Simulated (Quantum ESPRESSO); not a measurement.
# CaO (Fm-3m): phonons against volume, part 5 of 8

Aim: how the vibrations of CaO shift with volume, and the expansion that follows.

What experiment has found for this phase:
- heat capacity C_P per formula unit 42.2 J/mol/K and bulk modulus 113 GPa near room temperature (given in “High-Throughput Prediction of Finite-Temperature Properties using the Quasi-Harmonic Approximation”, 2016, arXiv:1603.06924)

Quantum ESPRESSO 7.5; DFT LDA, scalar-relativistic, plane waves, GBRV ultrasoft pseudopotentials.

So far. Step 4 (Self-consistent run): On a basis chosen for the relaxed cell the pressure is 0.050 GPa, small enough for phonons. Step 5 (Zone-centre response): The Born charges sum to zero within 0.0029 e; the rest is removed before use. Acoustic frequencies in this log differ from zero by the error of the sum rule, which ph.x does not impose.

## 6. A displaced supercell

One atom (for the harmonic constants) or a pair of atoms (for the cubic ones) is moved by a few hundredths of an ångström; the forces on all atoms give a column of force constants. The threshold is tight because the forces are small.

System of this step: CaO. The structure is orthorhombic, space group Imm2 (No. 44). Conventional cell: a = 6.660 Å, b = 9.418 Å, c = 6.660 Å, α = 90.00°, β = 90.00°, γ = 90.00°. Nearest to Ca lie 6 O at 2.34 to 2.37 Å. Nearest to Ca lie 6 O at 2.35 Å. Ca has 6 O at 2.35 Å nearest. O has 6 Ca at 2.35 Å nearest. Farther neighbours and most contacts between anions are not listed.

disp-00001.in reads:

```
&control
   calculation = 'scf'
   prefix = 'x'
   outdir = './tmp'
   pseudo_dir = './pseudo'
   tprnfor = .true.
   disk_io = 'none'
/
&system
   ibrav = 0
   nat = 16
   ntyp = 2
   ecutwfc = 45.0
   ecutrho = 270.0
   occupations = 'fixed'
   nbnd = 66
/
&electrons
   conv_thr = 1.0d-11
   mixing_beta = 0.7
   electron_maxstep = 100
/
ATOMIC_SPECIES
 Ca     40.0780  Ca.upf
 O      15.9990  O.upf
CELL_PARAMETERS angstrom
     0.000000000    4.709098246    4.709098246
     4.709098246    0.000000000    4.709098246
     4.709098246    4.709098246    0.000000000
ATOMIC_POSITIONS crystal
 Ca     0.003003152   0.000000000   0.000000000
 Ca     0.500000000   0.000000000   0.000000000
 Ca     0.000000000   0.500000000   0.000000000
 Ca     0.500000000   0.500000000   0.000000000
 Ca     0.000000000   0.000000000   0.500000000
 Ca     0.500000000   0.000000000   0.500000000
 Ca     0.000000000   0.500000000   0.500000000
 Ca     0.500000000   0.500000000   0.500000000
 O      0.250000000   0.250000000   0.250000000
 O      0.750000000   0.250000000   0.250000000
 O      0.250000000   0.750000000   0.250000000
 O      0.750000000   0.750000000   0.250000000
 O      0.250000000   0.250000000   0.750000000
 O      0.750000000   0.250000000   0.750000000
 O      0.250000000   0.750000000   0.750000000
 O      0.750000000   0.750000000   0.750000000
K_POINTS automatic
 3 3 3 0 0 0
```

Command:

```bash
> OMP_NUM_THREADS=1 mpirun -n 4 pw.x -nk 4 -in disp-00001.in > disp-00001.out
```

The log of the run:

```text
[banner, memory and clock lines left out]
Program PWSCF v.7.5

     Message from routine setup:
     using ibrav=0 with symmetry is DISCOURAGED, use correct ibrav instead

     G-vector sticks info

     bravais-lattice index     =            0
     lattice parameter (alat)  =      12.5850  a.u.
     unit-cell volume          =    1409.4181 (a.u.)^3
     number of atoms/cell      =           16
     number of atomic types    =            2
     number of electrons       =       128.00
     number of Kohn-Sham states=           66
     kinetic-energy cutoff     =      45.0000  Ry
     charge density cutoff     =     270.0000  Ry
     scf convergence threshold =      1.0E-11
     mixing beta               =       0.7000
     number of iterations used =            8  plain     mixing
     Exchange-correlation= SLA  PZ   NOGX NOGC
                           (   1   1   0   0   0   0   0)

     celldm(1)=  12.584954  celldm(2)=   0.000000  celldm(3)=   0.000000
     celldm(4)=   0.000000  celldm(5)=   0.000000  celldm(6)=   0.000000

     crystal axes: (cart. coord. in units of alat)
               a(1) = (   0.000000   0.707107   0.707107 )
               a(2) = (   0.707107   0.000000   0.707107 )
               a(3) = (   0.707107   0.707107   0.000000 )

     reciprocal axes: (cart. coord. in units 2 pi/alat)
               b(1) = ( -0.707107  0.707107  0.707107 )
               b(2) = (  0.707107 -0.707107  0.707107 )
               b(3) = (  0.707107  0.707107 -0.707107 )

     PseudoPot. # 1 for Ca read from file:
     ./pseudo/Ca.upf
     Pseudo is Ultrasoft + core correction, Zval = 10.0
     Using radial grid of  845 points,  6 beta functions with:
                l(1) =   0
                l(2) =   0
                l(3) =   1
                l(4) =   1
                l(5) =   2
                l(6) =   2
     Q(r) pseudized with  8 coefficients,  rinner =    1.500   1.500   1.500
                                                       1.500   1.500

     PseudoPot. # 2 for O  read from file:
     ./pseudo/O.upf
     Pseudo is Ultrasoft + core correction, Zval =  6.0
     Using radial grid of  737 points,  5 beta functions with:
                l(1) =   0
                l(2) =   0
                l(3) =   1
                l(4) =   1
                l(5) =   2
     Q(r) pseudized with  8 coefficients,  rinner =    0.900   0.900   0.900
                                                       0.900   0.900

     atomic species   valence    mass     pseudopotential
     Ca               10.00    40.07800     Ca( 1.00)
     O                 6.00    15.99900     O ( 1.00)

      4 Sym. Ops. (no inversion) found

   Cartesian axes

     site n.     atom                  positions (alat units)
         1        Ca     tau(   1) = (   0.0000000   0.0021235   0.0021235  )
         2        Ca     tau(   2) = (   0.0000000   0.3535534   0.3535534  )
         3        Ca     tau(   3) = (   0.3535534   0.0000000   0.3535534  )
         4        Ca     tau(   4) = (   0.3535534   0.3535534   0.7071068  )
         5        Ca     tau(   5) = (   0.3535534   0.3535534   0.0000000  )
         6        Ca     tau(   6) = (   0.3535534   0.7071068   0.3535534  )
         7        Ca     tau(   7) = (   0.7071068   0.3535534   0.3535534  )
         8        Ca     tau(   8) = (   0.7071068   0.7071068   0.7071068  )
         9        O      tau(   9) = (   0.3535534   0.3535534   0.3535534  )
        10        O      tau(  10) = (   0.3535534   0.7071068   0.7071068  )
        11        O      tau(  11) = (   0.7071068   0.3535534   0.7071068  )
        12        O      tau(  12) = (   0.7071068   0.7071068   1.0606602  )
        13        O      tau(  13) = (   0.7071068   0.7071068   0.3535534  )
        14        O      tau(  14) = (   0.7071068   1.0606602   0.7071068  )
        15        O      tau(  15) = (   1.0606602   0.7071068   0.7071068  )
        16        O      tau(  16) = (   1.0606602   1.0606602   1.0606602  )

     number of k points=     8
                       cart. coord. in units 2pi/alat
        k(    1) = (   0.0000000   0.0000000   0.0000000), wk =   0.0740741
        k(    2) = (   0.2357023   0.2357023  -0.2357023), wk =   0.2962963
        k(    3) = (   0.4714045   0.0000000  -0.0000000), wk =   0.1481481
        k(    4) = (  -0.0000000  -0.4714045   0.4714045), wk =   0.1481481
        k(    5) = (   0.2357023   0.2357023   0.2357023), wk =   0.2962963
        k(    6) = (   0.0000000   0.4714045  -0.0000000), wk =   0.2962963
        k(    7) = (  -0.4714045   0.0000000  -0.4714045), wk =   0.5925926
        k(    8) = (   0.0000000   0.4714045   0.4714045), wk =   0.1481481

     Dense  grid:   105395 G-vectors     FFT dimensions: (  72,  72,  72)

     Smooth grid:    57439 G-vectors     FFT dimensions: (  54,  54,  54)

     Check: negative core charge=   -0.000003

     Initial potential from superposition of free atoms

     starting charge     127.9622, renormalised to     128.0000
     Starting wfcs are  112 randomized atomic wfcs

     per-process dynamical memory:   107.1 Mb

     Self-consistent Calculation

     iteration #  1     ecut=    45.00 Ry     beta= 0.70
     Davidson diagonalization with overlap
     ethr =  1.00E-02,  avg # of iterations =  2.0

     total energy              =    -858.18149288 Ry
     estimated scf accuracy    <       3.72112104 Ry

     iteration #  2     ecut=    45.00 Ry     beta= 0.70
     Davidson diagonalization with overlap
     ethr =  2.91E-03,  avg # of iterations =  4.0

     total energy              =    -858.13622355 Ry
     estimated scf accuracy    <      10.42473954 Ry

     iteration #  3     ecut=    45.00 Ry     beta= 0.70
     Davidson diagonalization with overlap
     ethr =  2.91E-03,  avg # of iterations =  3.9

     total energy              =    -860.08914980 Ry
     estimated scf accuracy    <       0.04102250 Ry

     iteration #  4     ecut=    45.00 Ry     beta= 0.70
     Davidson diagonalization with overlap
     ethr =  3.20E-05,  avg # of iterations =  4.4

     total energy              =    -860.09670397 Ry
     estimated scf accuracy    <       0.01970486 Ry

     iteration #  5     ecut=    45.00 Ry     beta= 0.70
     Davidson diagonalization with overlap
     ethr =  1.54E-05,  avg # of iterations =  2.4

     total energy              =    -860.09954870 Ry
     estimated scf accuracy    <       0.00041061 Ry

     iteration #  6     ecut=    45.00 Ry     beta= 0.70
     Davidson diagonalization with overlap
     ethr =  3.21E-07,  avg # of iterations =  9.6

     total energy              =    -860.09975252 Ry
     estimated scf accuracy    <       0.00010943 Ry

     iteration #  7     ecut=    45.00 Ry     beta= 0.70
     Davidson diagonalization with overlap
     ethr =  8.55E-08,  avg # of iterations =  3.0

     total energy              =    -860.09976417 Ry
     estimated scf accuracy    <       0.00001323 Ry

     iteration #  8     ecut=    45.00 Ry     beta= 0.70
     Davidson diagonalization with overlap
     ethr =  1.03E-08,  avg # of iterations =  3.6

     total energy              =    -860.09976716 Ry
     estimated scf accuracy    <       0.00000158 Ry

     iteration #  9     ecut=    45.00 Ry     beta= 0.70
     Davidson diagonalization with overlap
     ethr =  1.23E-09,  avg # of iterations =  4.0

     total energy              =    -860.09976740 Ry
     estimated scf accuracy    <       0.00000244 Ry

     iteration # 10     ecut=    45.00 Ry     beta= 0.70
     Davidson diagonalization with overlap
     ethr =  1.23E-09,  avg # of iterations =  2.0

     total energy              =    -860.09976719 Ry
     estimated scf accuracy    <       0.00000105 Ry

     iteration # 11     ecut=    45.00 Ry     beta= 0.70
     Davidson diagonalization with overlap
     ethr =  8.22E-10,  avg # of iterations =  2.0

     total energy              =    -860.09976724 Ry
     estimated scf accuracy    <       0.00000013 Ry

     iteration # 12     ecut=    45.00 Ry     beta= 0.70
     Davidson diagonalization with overlap
     ethr =  1.05E-10,  avg # of iterations =  3.8

     total energy              =    -860.09976729 Ry
     estimated scf accuracy    <       0.00000003 Ry

     iteration # 13     ecut=    45.00 Ry     beta= 0.70
     Davidson diagonalization with overlap
     ethr =  2.34E-11,  avg # of iterations =  2.0

     total energy              =    -860.09976729 Ry
     estimated scf accuracy    <          4.0E-09 Ry

     iteration # 14     ecut=    45.00 Ry     beta= 0.70
     Davidson diagonalization with overlap
     ethr =  3.10E-12,  avg # of iterations =  3.6

     total energy              =    -860.09976729 Ry
     estimated scf accuracy    <          3.5E-10 Ry

     iteration # 15     ecut=    45.00 Ry     beta= 0.70
     Davidson diagonalization with overlap
     ethr =  2.74E-13,  avg # of iterations =  3.0

     total energy              =    -860.09976729 Ry
     estimated scf accuracy    <          5.3E-11 Ry

     iteration # 16     ecut=    45.00 Ry     beta= 0.70
     Davidson diagonalization with overlap
     ethr =  1.00E-13,  avg # of iterations =  2.0

     End of self-consistent calculation

          k = 0.0000 0.0000 0.0000 (  7239 PWs)   bands (ev):

   -28.8127 -28.6679 -28.6678 -28.6678 -28.6676 -28.6252 -28.6251 -28.6250
   -11.2128 -11.2127 -11.2125 -11.2124 -10.5386 -10.5385 -10.5385 -10.0504
   -10.0504 -10.0503 -10.0503 -10.0502 -10.0502  -9.8206  -9.8206  -9.8206
    -9.8205  -9.8205  -9.8205  -9.8205  -9.8204  -9.7559  -9.7558  -9.7558
    -7.2116  -6.9702  -6.9700  -6.9699  -5.6918  -5.6916  -5.6915  -5.6914
     5.2293   5.2294   5.2295   5.2296   6.7303   6.7303   6.7312   6.7312
     6.7312   6.7317   6.7317   6.7317   6.8054   6.8061   6.8061   7.7201
     7.7201   7.7204   7.7204   7.7204   7.7205   8.0792   8.0792   8.0794
    11.5311  11.5313

          k = 0.2357 0.2357-0.2357 (  7210 PWs)   bands (ev):

   -28.7770 -28.7045 -28.6576 -28.6573 -28.6567 -28.6362 -28.6360 -28.6354
   -11.0107 -11.0099 -11.0094 -10.9286 -10.5995 -10.5986 -10.5978 -10.2342
   -10.1692 -10.1654 -10.1614  -9.9942  -9.9941  -9.9941  -9.9657  -9.9638
    -9.9615  -9.8793  -9.8792  -9.8792  -9.8046  -9.8046  -9.7722  -9.7722
    -6.7212  -6.6002  -6.5996  -6.5993  -5.9956  -5.9736  -5.9733  -5.9732
     5.7166   5.7173   5.7184   5.8010   6.5835   6.5837   6.5844   6.8022
     6.8041   6.8050   6.9667   6.9672   6.9674   7.0184   7.0189   7.1636
     7.1892   7.1913   7.1934   7.4600   7.4604   7.4610   7.6825   7.6826
    12.4650  12.4707

          k = 0.4714 0.0000-0.0000 (  7175 PWs)   bands (ev):

[...]
12.0626  13.0588

          k =-0.0000-0.4714 0.4714 (  7150 PWs)   bands (ev):

[...]
13.3385  13.3396

          k = 0.2357 0.2357 0.2357 (  7210 PWs)   bands (ev):

[...]
12.4662  12.4700

          k = 0.0000 0.4714-0.0000 (  7175 PWs)   bands (ev):

[...]
12.0624  13.0590

          k =-0.4714 0.0000-0.4714 (  7150 PWs)   bands (ev):

[...]
13.3323  13.3459

          k = 0.0000 0.4714 0.4714 (  7150 PWs)   bands (ev):

   -28.7293 -28.7058 -28.7057 -28.6585 -28.6585 -28.6351 -28.6347 -28.6342
   -10.7464 -10.7389 -10.7334 -10.7263 -10.6965 -10.6726 -10.6709 -10.5933
   -10.3111 -10.1834 -10.1833 -10.0899 -10.0899 -10.0084 -10.0082  -9.9281
    -9.9278  -9.9177  -9.9170  -9.8830  -9.8828  -9.8780  -9.8780  -9.7686
    -6.3130  -6.2963  -6.2923  -6.2705  -6.2645  -6.2442  -6.2439  -6.2375
     6.1213   6.1220   6.1299   6.1302   6.2259   6.2418   6.2430   6.3123
     6.9408   6.9424   6.9455   6.9945   6.9972   7.0146   7.0156   7.0214
     7.1369   7.2934   7.2937   7.3069   7.3076   7.4807   7.4827   7.5899
    13.3392  13.3394

     highest occupied, lowest unoccupied level (ev):     8.0794   11.5311

!    total energy              =    -860.09976729 Ry
     estimated scf accuracy    <          5.1E-12 Ry

     The total energy is the sum of the following terms:
     one-electron contribution =    -188.50210531 Ry
     hartree contribution      =     159.81577858 Ry
     xc contribution           =    -153.30436257 Ry
     ewald contribution        =    -678.10907800 Ry

     convergence has been achieved in  16 iterations

     Forces acting on atoms (cartesian axes, Ry/au):

     atom    1 type  1   force =     0.00000000   -0.00529034   -0.00529034
     atom    2 type  1   force =    -0.00000000    0.00228155    0.00228155
     atom    3 type  1   force =     0.00150300   -0.00021980    0.00077791
     atom    4 type  1   force =    -0.00150300    0.00077791   -0.00021980
     atom    5 type  1   force =     0.00150300    0.00077791   -0.00021980
     atom    6 type  1   force =    -0.00150300   -0.00021980    0.00077791
     atom    7 type  1   force =    -0.00000000   -0.00072502   -0.00072502
     atom    8 type  1   force =     0.00000000    0.00064529    0.00064529
     atom    9 type  2   force =    -0.00000558   -0.00012024   -0.00012024
     atom   10 type  2   force =    -0.00000138    0.00033395    0.00033395
     atom   11 type  2   force =    -0.00000000    0.00049891    0.00033433
     atom   12 type  2   force =     0.00000000    0.00033274    0.00037891
     atom   13 type  2   force =    -0.00000000    0.00033433    0.00049891
     atom   14 type  2   force =     0.00000000    0.00037891    0.00033274
     atom   15 type  2   force =     0.00000138    0.00033395    0.00033395
     atom   16 type  2   force =     0.00000558   -0.00012024   -0.00012024

     Total force =     0.009036     Total SCF correction =     0.000002
     Message from routine punch:
     Nothing written, as per user request (disk_io='none')
```

Elapsed: 62 s, on 4 MPI ranks of Arm Neoverse V1, shared host; 4.1 min of CPU time.

Force by atom:

```tsv
atom	x (eV/Å)	y (eV/Å)	z (eV/Å)	size
Ca1	0.000	-0.136	-0.136	0.192
Ca2	0.000	0.059	0.059	0.083
Ca3	0.039	-0.006	0.020	0.044
Ca4	-0.039	0.020	-0.006	0.044
Ca5	0.039	0.020	-0.006	0.044
Ca6	-0.039	-0.006	0.020	0.044
Ca7	0.000	-0.019	-0.019	0.026
Ca8	0.000	0.017	0.017	0.023
O9	0.000	-0.003	-0.003	0.004
O10	0.000	0.009	0.009	0.012
O11	0.000	0.013	0.009	0.015
O12	0.000	0.009	0.010	0.013
O13	0.000	0.009	0.013	0.015
O14	0.000	0.010	0.009	0.013
O15	0.000	0.009	0.009	0.012
O16	0.000	-0.003	-0.003	0.004
```

At this level the gap is 3.45 eV on the k-mesh of the self-consistent run, which can miss the band edges.

## 7. A displaced supercell

One atom (for the harmonic constants) or a pair of atoms (for the cubic ones) is moved by a few hundredths of an ångström; the forces on all atoms give a column of force constants. The threshold is tight because the forces are small.

disp-00002.in, as its differences from disp-00001.in of step 6:

```diff
@@ -30,3 +30,3 @@
 ATOMIC_POSITIONS crystal
- Ca     0.003003152   0.000000000   0.000000000
+ Ca     0.000000000   0.000000000   0.000000000
  Ca     0.500000000   0.000000000   0.000000000
@@ -38,3 +38,3 @@
  Ca     0.500000000   0.500000000   0.500000000
- O      0.250000000   0.250000000   0.250000000
+ O      0.253003152   0.250000000   0.250000000
  O      0.750000000   0.250000000   0.250000000
```

Command:

```bash
> OMP_NUM_THREADS=1 mpirun -n 4 pw.x -nk 4 -in disp-00002.in > disp-00002.out
```

The log of the run:

```text
[banner, memory and clock lines left out]
Program PWSCF v.7.5

     Message from routine setup:
     using ibrav=0 with symmetry is DISCOURAGED, use correct ibrav instead

     G-vector sticks info

     bravais-lattice index     =            0
     lattice parameter (alat)  =      12.5850  a.u.
     unit-cell volume          =    1409.4181 (a.u.)^3
     number of atoms/cell      =           16
     number of atomic types    =            2
     number of electrons       =       128.00
[...]
atom    1 type  1   force =     0.00000449   -0.00012014   -0.00012014
     atom    2 type  1   force =    -0.00000180    0.00033396    0.00033396
     atom    3 type  1   force =     0.00000000    0.00038185    0.00033379
[...]
atom   15 type  2   force =    -0.00000000   -0.00034259   -0.00034259
     atom   16 type  2   force =     0.00000000    0.00083474    0.00083474

     Total force =     0.006348     Total SCF correction =     0.000002
     Message from routine punch:
     Nothing written, as per user request (disk_io='none')
[key lines of the parts left out:]
!    total energy              =    -860.09980553 Ry
convergence has been achieved in  18 iterations
```

It took 68 s on 4 MPI ranks.

[end of part 5 of 8]

[Logs are printed without paths, hosts, clocks, repeated set-up lines and the standing remarks that a program may print on its own settings, such as how far it seeks lower states.]

[Hosts, paths, dates, database ids (printed as entryN), source tags and the programs' standing remarks are cut or masked in the printed files.]

[A step with changed settings may run another functional than the one named; its input shows which.]

[Pressures of single members of a volume series are the stress at the run's cutoff; with an incomplete basis they can lie off −dE/dV of the same runs, and they are not shown converged.]
